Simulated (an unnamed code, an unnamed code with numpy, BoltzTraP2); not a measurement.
# TlBiSe2: band edges, effective masses and transport, part 2 of 2

Wanted: the gap, valleys, effective masses and constant-relaxation-time transport of TlBiSe2.

unnamed code; DFT LDA, scalar-relativistic, plane waves, PAW.

So far, gap on the ground-state mesh (eV): step 2 (a first look on a coarse mesh) 0.0987; step 3 (relaxing cell and atoms, k-mesh 12×12×12, smearing width 0.01 eV) 0.205; step 6 (k-mesh 12×12×12, smearing width 0.01 eV, other band count) 0.205.

### 7. Transport from the interpolated bands

Boltzmann transport with one relaxation time: doping only moves the chemical potential, and τ drops out of the Seebeck and Hall coefficients.

This step: DFT LDA, scalar-relativistic, plane waves, PAW (unnamed code with numpy post-processing).

This step gave:

| Property | Result |
| --- | --- |
| hole density-of-states mass at 300 K | 0.68 m_e, all valleys |
| electron density-of-states mass at 300 K | 0.535 m_e, all valleys; rough where light |
| gap used | 0.2048 eV |

Rigid bands, constant relaxation time; rows that the mesh does not resolve are left out; y agrees with x. Transport, by row, the first 40 of 48 rows:

| T (K) | doping (cm^-3, + holes) | mu - E_VBM (eV) | S x (uV/K) | S z (uV/K) | sigma/tau x (1/(Ω m s)) | sigma/tau z (1/(Ω m s)) | kappa_e/tau x (W/(m K s)) | kappa_e/tau z (W/(m K s)) | S² sigma/tau x (W/(m K² s)) | S² sigma/tau z (W/(m K² s)) | R_H, B along z (cm³/C) | Lorenz number (1e-8 V²/K²) | conductivity mass (m_e) | minority/majority carriers | mean S with tau ~ 1/DOS (uV/K) |
| --- | --- | --- | --- | --- | --- | --- | --- | --- | --- | --- | --- | --- | --- | --- | --- |
| 300 | -1.00e21 | 0.7247 | -26.1 | -29.4 | 1.00e20 | 9.43e19 | 7.36e14 | 6.97e14 | 6.84e10 | 8.12e10 | -0.00356 | 2.46 | 0.287 | 9.40e-15 | -2.3 |
| 300 | -3.00e20 | 0.4969 | -36.9 | -39.1 | 3.88e19 | 3.33e19 | 2.81e14 | 2.45e14 | 5.27e10 | 5.08e10 | -0.0178 | 2.43 | 0.229 | 2.10e-10 | -6.5 |
| 300 | -1.00e20 | 0.3534 | -65.5 | -59.9 | 1.52e19 | 1.34e19 | 1.03e14 | 9.28e13 | 6.53e10 | 4.80e10 | -0.0613 | 2.28 | 0.193 | 1.60e-7 | -31.7 |
| 300 | -3.00e19 | 0.2615 | -134.9 | -119.5 | 4.65e18 | 4.68e18 | 2.75e13 | 2.72e13 | 8.46e10 | 6.69e10 | -0.223 | 1.96 | 0.181 | 1.90e-5 | -101.4 |
| 300 | -1.00e19 | 0.2143 | -220.8 | -202.7 | 1.52e18 | 1.66e18 | 8.50e12 | 8.62e12 | 7.38e10 | 6.81e10 | -0.693 | 1.82 | 0.18 | 3.50e-4 | -187.9 |
| 300 | -3.00e18 | 0.1769 | -316.2 | -298.2 | 4.55e17 | 5.13e17 | 3.28e12 | 3.35e12 | 4.55e10 | 4.57e10 | -2.3 | 2.32 | 0.179 | 0.005 | -285.1 |
| 300 | -1.00e18 | 0.1478 | -364.6 | -349.3 | 1.63e17 | 1.86e17 | 3.44e12 | 3.53e12 | 2.17e10 | 2.27e10 | -5.95 | 6.77 | - | 0.044 | -352.5 |
| 300 | -1.00e17 | 0.1129 | -83.7 | -90 | 6.75e16 | 7.63e16 | 6.74e12 | 6.98e12 | 4.73e8 | 6.18e8 | -4.03 | 32.3 | - | 0.64 | -214.6 |
| 300 | 1.00e17 | 0.1013 | 130.7 | 114.1 | 6.72e16 | 7.55e16 | 6.79e12 | 7.08e12 | 1.15e9 | 9.83e8 | 2.63 | 32.8 | - | 0.64 | -41.8 |
| 300 | 1.00e18 | 0.0666 | 423.6 | 397.4 | 1.60e17 | 1.77e17 | 3.65e12 | 3.82e12 | 2.87e10 | 2.80e10 | 5.63 | 7.46 | - | 0.045 | 320.2 |
| 300 | 3.00e18 | 0.0383 | 378 | 351.7 | 4.44e17 | 4.87e17 | 3.66e12 | 3.76e12 | 6.34e10 | 6.02e10 | 2.2 | 2.69 | 0.186 | 0.0052 | 298.1 |
| 300 | 1.00e19 | 0.0038 | 283.6 | 259.2 | 1.48e18 | 1.58e18 | 9.35e12 | 9.40e12 | 1.19e11 | 1.06e11 | 0.667 | 2.07 | 0.187 | 4.10e-4 | 209.6 |
| 300 | 3.00e19 | -0.0339 | 197.8 | 177.7 | 4.52e18 | 4.52e18 | 2.81e13 | 2.72e13 | 1.77e11 | 1.43e11 | 0.217 | 2.05 | 0.187 | 3.20e-5 | 130.2 |
| 300 | 1.00e20 | -0.0918 | 118.3 | 105.2 | 1.50e19 | 1.34e19 | 9.75e13 | 8.69e13 | 2.10e11 | 1.49e11 | 0.0621 | 2.16 | 0.194 | 1.00e-6 | 60.9 |
| 300 | 3.00e20 | -0.1728 | 68.4 | 63.5 | 4.10e19 | 3.29e19 | 2.80e14 | 2.36e14 | 1.92e11 | 1.33e11 | 0.0193 | 2.31 | 0.221 | 1.50e-8 | 22 |
| 300 | 1.00e21 | -0.3046 | 42.8 | 53.8 | 1.04e20 | 8.79e19 | 7.58e14 | 6.63e14 | 1.90e11 | 2.54e11 | 0.00421 | 2.46 | 0.286 | 2.70e-11 | 0.1 |
| 600 | -1.00e21 | 0.7135 | -52.7 | -58.7 | 9.90e19 | 9.38e19 | 1.47e15 | 1.40e15 | 2.75e11 | 3.23e11 | -0.00349 | 2.48 | 0.29 | 5.30e-8 | -5.7 |
| 600 | -3.00e20 | 0.4826 | -75.5 | -79.5 | 3.77e19 | 3.28e19 | 5.36e14 | 4.87e14 | 2.15e11 | 2.07e11 | -0.0175 | 2.4 | 0.234 | 1.50e-5 | -20.8 |
| 600 | -1.00e20 | 0.3354 | -123.5 | -118.7 | 1.44e19 | 1.28e19 | 1.89e14 | 1.76e14 | 2.20e11 | 1.80e11 | -0.0598 | 2.21 | 0.203 | 8.00e-4 | -70.6 |
| 600 | -3.00e19 | 0.2312 | -193.2 | -182 | 4.67e18 | 4.39e18 | 8.80e13 | 8.13e13 | 1.74e11 | 1.45e11 | -0.197 | 3.12 | 0.188 | 0.02 | -151.8 |
| 600 | -1.00e19 | 0.17 | -178.3 | -172.2 | 2.07e18 | 1.99e18 | 1.16e14 | 1.03e14 | 6.57e10 | 5.91e10 | -0.352 | 9.12 | - | 0.16 | -193.5 |
| 600 | -3.00e18 | 0.1365 | -60.9 | -66.4 | 1.52e18 | 1.46e18 | 1.50e14 | 1.32e14 | 5.64e9 | 6.45e9 | -0.23 | 16 | - | 0.55 | -164.4 |
| 600 | -1.00e18 | 0.1257 | -2.5 | -12.4 | 1.46e18 | 1.40e18 | 1.56e14 | 1.38e14 | 9090000 | 2.14e8 | -0.122 | 17.3 | - | 0.82 | -138 |
| 600 | -1.00e17 | 0.1208 | 25.7 | 14 | 1.45e18 | 1.38e18 | 1.57e14 | 1.39e14 | 9.59e8 | 2.73e8 | -0.0659 | 17.6 | - | 0.98 | -122.9 |
| 600 | 1.00e17 | 0.1198 | 32 | 20 | 1.45e18 | 1.38e18 | 1.57e14 | 1.40e14 | 1.49e9 | 5.53e8 | -0.0533 | 17.6 | - | 0.98 | -119.3 |
| 600 | 1.00e18 | 0.1149 | 60.3 | 46.7 | 1.46e18 | 1.38e18 | 1.57e14 | 1.40e14 | 5.30e9 | 3.03e9 | 0.00349 | 17.6 | - | 0.82 | -102.1 |
| 600 | 3.00e18 | 0.1044 | 119.6 | 103.5 | 1.51e18 | 1.42e18 | 1.53e14 | 1.38e14 | 2.16e10 | 1.52e10 | 0.119 | 16.7 | - | 0.55 | -59.8 |
| 600 | 1.00e19 | 0.0729 | 244.5 | 226.5 | 2.00e18 | 1.86e18 | 1.26e14 | 1.15e14 | 1.20e11 | 9.52e10 | 0.289 | 10.4 | - | 0.17 | 74.3 |
| 600 | 3.00e19 | 0.0199 | 271.3 | 257 | 4.40e18 | 3.97e18 | 9.67e13 | 9.12e13 | 3.23e11 | 2.62e11 | 0.183 | 3.71 | 0.204 | 0.025 | 163.5 |
| 600 | 1.00e20 | -0.0567 | 199.7 | 191.5 | 1.36e19 | 1.18e19 | 1.79e14 | 1.69e14 | 5.43e11 | 4.32e11 | 0.0592 | 2.25 | 0.217 | 0.0017 | 116.8 |
| 600 | 3.00e20 | -0.1484 | 131.7 | 133.4 | 3.73e19 | 3.09e19 | 4.84e14 | 4.52e14 | 6.47e11 | 5.50e11 | 0.0185 | 2.24 | 0.24 | 9.80e-5 | 55.6 |
| 600 | 1.00e21 | -0.2864 | 81.8 | 95.2 | 9.90e19 | 8.67e19 | 1.34e15 | 1.22e15 | 6.62e11 | 7.86e11 | 0.00408 | 2.28 | 0.297 | 2.00e-6 | 15.1 |
| 900 | -1.00e21 | 0.695 | -78.8 | -86.6 | 9.72e19 | 9.28e19 | 2.15e15 | 2.08e15 | 6.04e11 | 6.97e11 | -0.00338 | 2.47 | 0.294 | 1.60e-5 | -11.5 |
| 900 | -3.00e20 | 0.4587 | -113.3 | -119.2 | 3.62e19 | 3.22e19 | 7.92e14 | 7.47e14 | 4.65e11 | 4.57e11 | -0.0169 | 2.48 | 0.243 | 0.0011 | -41.4 |
| 900 | -1.00e20 | 0.3055 | -157.5 | -156.7 | 1.41e19 | 1.25e19 | 4.16e14 | 3.88e14 | 3.50e11 | 3.08e11 | -0.0531 | 3.33 | 0.212 | 0.023 | -99 |
| 900 | -3.00e19 | 0.2018 | -125.7 | -124.5 | 6.55e18 | 5.93e18 | 5.30e14 | 4.73e14 | 1.03e11 | 9.20e10 | -0.089 | 8.95 | - | 0.23 | -138.4 |
| 900 | -1.00e19 | 0.1607 | -40.2 | -42.8 | 5.36e18 | 4.86e18 | 6.27e14 | 5.57e14 | 8.65e9 | 8.91e9 | -0.0598 | 12.9 | - | 0.6 | -126.6 |
| 900 | -3.00e18 | 0.1456 | 3.6 | -0.6 | 5.20e18 | 4.70e18 | 6.48e14 | 5.77e14 | 67200000 | 1960000 | -0.0371 | 13.8 | - | 0.86 | -113.3 |
| 900 | -1.00e18 | 0.1413 | 16.8 | 12.1 | 5.18e18 | 4.68e18 | 6.52e14 | 5.81e14 | 1.46e9 | 6.87e8 | -0.0298 | 13.9 | - | 0.95 | -108.5 |
| 900 | -1.00e17 | 0.1394 | 22.7 | 17.9 | 5.17e18 | 4.67e18 | 6.53e14 | 5.82e14 | 2.67e9 | 1.50e9 | -0.0265 | 14 | - | 0.99 | -106.1 |

Mean of the diagonal. Table of Seebeck coefficient by p-type doping:

| p-type doping (cm^-3) | 300 K (μV/K) | 600 K (μV/K) | 900 K (μV/K) |
| --- | --- | --- | --- |
| 1.0e17 | 125 | 28 | 22.4 |
| 1.0e18 | 415 | 55.8 | 28.4 |
| 3.0e18 | 369 | 114 | 41.5 |
| 1.0e19 | 275 | 238 | 86.1 |
| 3.0e19 | 191 | 266 | 180 |
| 1.0e20 | 114 | 197 | 233 |
| 3.0e20 | 66.8 | 132 | 184 |
| 1.0e21 | 46.4 | 86.2 | 121 |

The density of states has structure finer than the step of the table below, so its rows give means over 0.1 eV, whole bins alone (the curve runs from -1.5 to 1.7 eV). Peaks (eV: height): -0.92: 3.33, -0.76: 3.16.

Density of states against energy, zero at the valence-band maximum; means over each step:

energy (eV), density of states (states/eV/cell) and a bar:
```
     -1.4       2.33 ########################
     -1.3       1.97 ####################
     -1.2       2.18 ######################
     -1.1       2.48 #########################
     -1.0       2.93 ##############################
     -0.9       2.93 ##############################
     -0.8       2.72 ############################
     -0.7       2.81 #############################
     -0.6       2.26 #######################
     -0.5       1.70 #################
     -0.4       1.41 ##############
     -0.3       0.85 #########
     -0.2       0.43 ####
     -0.1       0.20 ##
      0.0       0.03 
      0.1       0.00 
      0.2       0.02 
      0.3       0.08 #
      0.4       0.13 #
      0.5       0.21 ##
      0.6       0.32 ###
      0.7       0.46 #####
      0.8       0.64 #######
      0.9       0.88 #########
      1.0       1.13 ############
      1.1       1.43 ###############
      1.2       1.70 #################
      1.3       1.97 ####################
      1.4       2.25 #######################
      1.5       2.46 #########################
      1.6       2.60 ###########################
```

The hot, lightly doped rows show conduction by both carriers. Its onset is set by the gap, which a semilocal level does not get right.

Settings: bands on 18×18×18 points, 3241 star functions (5 a point), sums on 120×120×120; no shift of the gap.

The thermal density-of-states mass of electrons, 0.54 mₑ, differs from 0.21 mₑ from the curvature and the valley count: further valleys within a few kT add their states.

### 8. The same bands in BoltzTraP2

A public code on the same bands checks the own sums.

This step: DFT LDA, scalar-relativistic, plane waves, PAW; rigid bands, constant relaxation time (BoltzTraP2 26.3.1).

The run is started by

```bash
$ btp2 -vv -n 2 interpolate -m 8 -e -0.2 -E 0.2 boltztrap.boltztrap
$ btp2 -vv -n 2 integrate interpolation.bt2 300:1000:300
```

It took 5.6 s on 2 threads of AMD EPYC 9R45, shared host; peak memory 1.3 GiB; 7.5 s of CPU time.

Resolved: 1.6 or more steps of the interpolation mesh to the thermal or Fermi wavevector, and some 400 points in the thermal shell; interpolated between the rows of .condtens and .halltens to the stated doping; y agrees with x. Transport, by row:

| T (K) | doping (cm^-3, + holes) | mu - E_VBM (eV) | S x (uV/K) | S z (uV/K) | sigma/tau x (1/(Ω m s)) | sigma/tau z (1/(Ω m s)) | kappa_e/tau x (W/(m K s)) | kappa_e/tau z (W/(m K s)) | R_H xyz, B along z (cm³/C) | resolved by the mesh |
| --- | --- | --- | --- | --- | --- | --- | --- | --- | --- | --- |
| 300 | -1.00e21 | 0.7247 | -25.9 | -29.1 | 1.00e20 | 9.44e19 | 7.32e14 | 6.93e14 | -0.00356 | yes |
| 300 | -3.00e20 | 0.4967 | -34.3 | -39.7 | 3.92e19 | 3.32e19 | 2.77e14 | 2.45e14 | -0.0178 | yes |
| 300 | -1.00e20 | 0.3537 | -66.7 | -60.5 | 1.56e19 | 1.35e19 | 9.86e13 | 9.26e13 | -0.0603 | no |
| 300 | -3.00e19 | 0.2617 | -133.2 | -121.2 | 4.62e18 | 4.60e18 | 2.77e13 | 2.75e13 | -0.224 | no |
| 300 | -1.00e19 | 0.214 | -221.4 | -200.3 | 1.49e18 | 1.64e18 | 8.38e12 | 8.93e12 | -0.705 | no |
| 300 | -1.00e18 | 0.1475 | -358.8 | -340.5 | 1.62e17 | 1.88e17 | 3.47e12 | 3.59e12 | -5.9 | no |
| 300 | 1.00e18 | 0.066 | 419.4 | 392.9 | 1.62e17 | 1.80e17 | 3.65e12 | 3.84e12 | 5.49 | no |
| 300 | 1.00e19 | 0.0032 | 283.6 | 258.9 | 1.48e18 | 1.59e18 | 9.36e12 | 9.40e12 | 0.661 | no |
| 300 | 3.00e19 | -0.0344 | 197.7 | 177.1 | 4.51e18 | 4.54e18 | 2.81e13 | 2.72e13 | 0.216 | no |
| 300 | 1.00e20 | -0.092 | 119 | 104.8 | 1.49e19 | 1.34e19 | 9.85e13 | 8.71e13 | 0.0622 | no |
| 300 | 3.00e20 | -0.1728 | 67.3 | 64.3 | 4.12e19 | 3.28e19 | 2.78e14 | 2.34e14 | 0.0192 | no |
| 300 | 1.00e21 | -0.3045 | 41.4 | 54.2 | 1.04e20 | 8.76e19 | 7.58e14 | 6.62e14 | 0.00419 | yes |
| 600 | -1.00e21 | 0.7135 | -52.8 | -58.7 | 9.89e19 | 9.37e19 | 1.46e15 | 1.40e15 | -0.0035 | yes |
| 600 | -3.00e20 | 0.4825 | -75.6 | -79.3 | 3.77e19 | 3.28e19 | 5.34e14 | 4.87e14 | -0.0176 | yes |
| 600 | -1.00e20 | 0.3355 | -123.7 | -118.8 | 1.45e19 | 1.28e19 | 1.88e14 | 1.75e14 | -0.0596 | yes |
| 600 | -3.00e19 | 0.2313 | -193.7 | -182.5 | 4.65e18 | 4.38e18 | 8.80e13 | 8.14e13 | -0.197 | yes |
| 600 | -1.00e19 | 0.1702 | -177.3 | -171.1 | 2.07e18 | 2.00e18 | 1.16e14 | 1.03e14 | -0.35 | no |
| 600 | -1.00e18 | 0.1256 | -1.7 | -11.7 | 1.45e18 | 1.39e18 | 1.55e14 | 1.38e14 | -0.121 | no |
| 600 | 1.00e18 | 0.1147 | 61.4 | 47.7 | 1.46e18 | 1.39e18 | 1.56e14 | 1.39e14 | 0.00472 | no |
| 600 | 1.00e19 | 0.0726 | 245.1 | 226.6 | 2.00e18 | 1.86e18 | 1.25e14 | 1.15e14 | 0.288 | yes |
| 600 | 3.00e19 | 0.0196 | 271.6 | 256.7 | 4.39e18 | 3.98e18 | 9.67e13 | 9.14e13 | 0.183 | yes |
| 600 | 1.00e20 | -0.0568 | 200.3 | 191.6 | 1.36e19 | 1.18e19 | 1.78e14 | 1.69e14 | 0.0592 | yes |
| 600 | 3.00e20 | -0.1484 | 131.9 | 133.6 | 3.73e19 | 3.09e19 | 4.83e14 | 4.51e14 | 0.0185 | yes |
| 600 | 1.00e21 | -0.2864 | 81.6 | 95.3 | 9.90e19 | 8.66e19 | 1.34e15 | 1.22e15 | 0.00408 | yes |
| 900 | -1.00e21 | 0.695 | -78.8 | -86.8 | 9.71e19 | 9.26e19 | 2.15e15 | 2.08e15 | -0.00339 | yes |
| 900 | -3.00e20 | 0.4586 | -113.3 | -119 | 3.62e19 | 3.21e19 | 7.91e14 | 7.47e14 | -0.017 | yes |
| 900 | -1.00e20 | 0.3055 | -157.7 | -156.7 | 1.41e19 | 1.26e19 | 4.15e14 | 3.87e14 | -0.053 | yes |
| 900 | -3.00e19 | 0.2019 | -125.9 | -124.7 | 6.54e18 | 5.93e18 | 5.29e14 | 4.72e14 | -0.089 | yes |
| 900 | -1.00e19 | 0.1614 | -42 | -44.7 | 5.37e18 | 4.87e18 | 6.25e14 | 5.55e14 | -0.06 | no |
| 900 | -1.00e18 | 0.1412 | 17.1 | 12.2 | 5.18e18 | 4.68e18 | 6.51e14 | 5.80e14 | -0.0296 | no |
| 900 | 1.00e18 | 0.1336 | 40.8 | 35.3 | 5.17e18 | 4.67e18 | 6.53e14 | 5.83e14 | -0.00964 | no |
| 900 | 1.00e19 | 0.1172 | 91.1 | 84.6 | 5.30e18 | 4.76e18 | 6.47e14 | 5.80e14 | 0.0118 | no |
| 900 | 3.00e19 | 0.0808 | 181.7 | 175.4 | 6.26e18 | 5.57e18 | 5.81e14 | 5.29e14 | 0.0545 | yes |
| 900 | 1.00e20 | -0.0018 | 233.3 | 232.8 | 1.28e19 | 1.11e19 | 4.44e14 | 4.21e14 | 0.0471 | yes |
| 900 | 3.00e20 | -0.1078 | 181.5 | 188.2 | 3.34e19 | 2.88e19 | 6.72e14 | 6.41e14 | 0.017 | yes |
| 900 | 1.00e21 | -0.2593 | 116.6 | 128.9 | 9.21e19 | 8.29e19 | 1.73e15 | 1.58e15 | 0.00378 | yes |

Where its mesh resolves the carriers it lies within 2 µV/K of the own sums, in the mean over directions.

### 9. Transport again, with the gap or the interpolation changed

Another number of star functions tests whether the interpolation has settled.

This step: DFT LDA, scalar-relativistic, plane waves, PAW (unnamed code with numpy post-processing).

This step gave:

```
hole density-of-states mass at 300 K     : 0.688 m_e, all valleys
electron density-of-states mass at 300 K : 0.543 m_e, all valleys; rough where light
```

Mean of the diagonal. The Seebeck coefficient by n-type doping:

| n-type doping (cm^-3) | 300 K (μV/K) | 600 K (μV/K) | 900 K (μV/K) |
| --- | --- | --- | --- |
| 1.0e17 | - | 21.8 | 21.1 |
| 1.0e18 | -357 | -5.5 | 15.3 |
| 3.0e18 | -309 | -61.9 | 2.3 |
| 1.0e19 | -213 | -175 | -40.7 |
| 3.0e19 | -129 | -189 | -125 |
| 1.0e20 | -62.9 | -122 | -157 |
| 3.0e20 | -38.3 | -76.9 | -115 |
| 1.0e21 | -27.2 | -54.5 | -81.2 |

Mean of the diagonal. The Seebeck coefficient by p-type doping:

| p-type doping (cm^-3) | 300 K (μV/K) | 600 K (μV/K) | 900 K (μV/K) |
| --- | --- | --- | --- |
| 1.0e17 | - | 27.9 | 22.4 |
| 1.0e18 | 412 | 55.4 | 28.3 |
| 3.0e18 | 368 | 113 | 41.4 |
| 1.0e19 | 275 | 237 | 85.7 |
| 3.0e19 | - | 266 | 179 |
| 1.0e20 | 114 | 197 | 232 |
| 3.0e20 | 66.5 | 132 | 183 |
| 1.0e21 | 46.3 | 86 | 120 |

The hot, lightly doped rows show conduction by both carriers. Its onset is set by the gap, which a semilocal level does not get right.

Settings: bands on 18×18×18 points, 1319 star functions (2 a point), sums on 90×90×90; no shift of the gap.

For p-type 1e18 cm⁻³ at 900 K the Seebeck coefficient goes from 28 to 28 µV/K.

### 10. Results

| Property | Result |
| --- | --- |
| gap | 0.205 eV, direct |
| valence-band maximum | F |
| conduction-band minimum | F |
| electron masses (mₑ) | 0.0649, 0.119, 0.126 |
| electron valleys | 3 |
| hole masses (mₑ) | 0.0705, 0.0914, 0.131 |
| hole valleys | 3 |
| Seebeck coefficient at 300 K, n-type 1e19 cm⁻³ (x, y, z) | -221, -221, -203 µV/K |
| Seebeck coefficient at 300 K, p-type 1e19 cm⁻³ (x, y, z) | 284, 284, 259 µV/K |

What this shows: TlBiSe2 has a direct gap of 0.20 eV at this level, from F to F, with conductivity masses of 0.094 mₑ (from the curvature) for electrons and 0.092 mₑ for holes. The conduction valley is anisotropic: its heaviest mass is 1.9 times its lightest. It turns non-parabolic quickly (3 per eV), so the mass rises with filling. A second conduction valley lies only 0.026 eV higher, about kT at 300 K or less and within the error of the functional, so it shares the electrons and the place of the minimum is not settled. At 1e20 cm⁻³ and 300 K the power factor over τ is larger for holes, by a factor of 3.2; equal relaxation times are assumed, which favours heavy bands. At low doping and high temperature, carriers excited across this gap cut the Seebeck coefficient and raise the Lorenz number. BoltzTraP2 and the finer own interpolation differ by 0 µV/K in the median over 20 shared points, 2 at most. Semilocal functionals usually give gaps that are too small, and light masses that are too light along with them. Spin–orbit coupling is left out, which can shift and split bands of the heavier elements.

[Launcher and loader lines and one remark on files are left out of these logs.]

[Logs are printed without paths, hosts, clocks, repeated set-up lines and the standing remarks that a program may print on its own settings, such as how far it seeks lower states.]

[Hosts, paths, dates, database ids (printed as entryN), source tags and the programs' standing remarks are cut or masked in the printed files.]
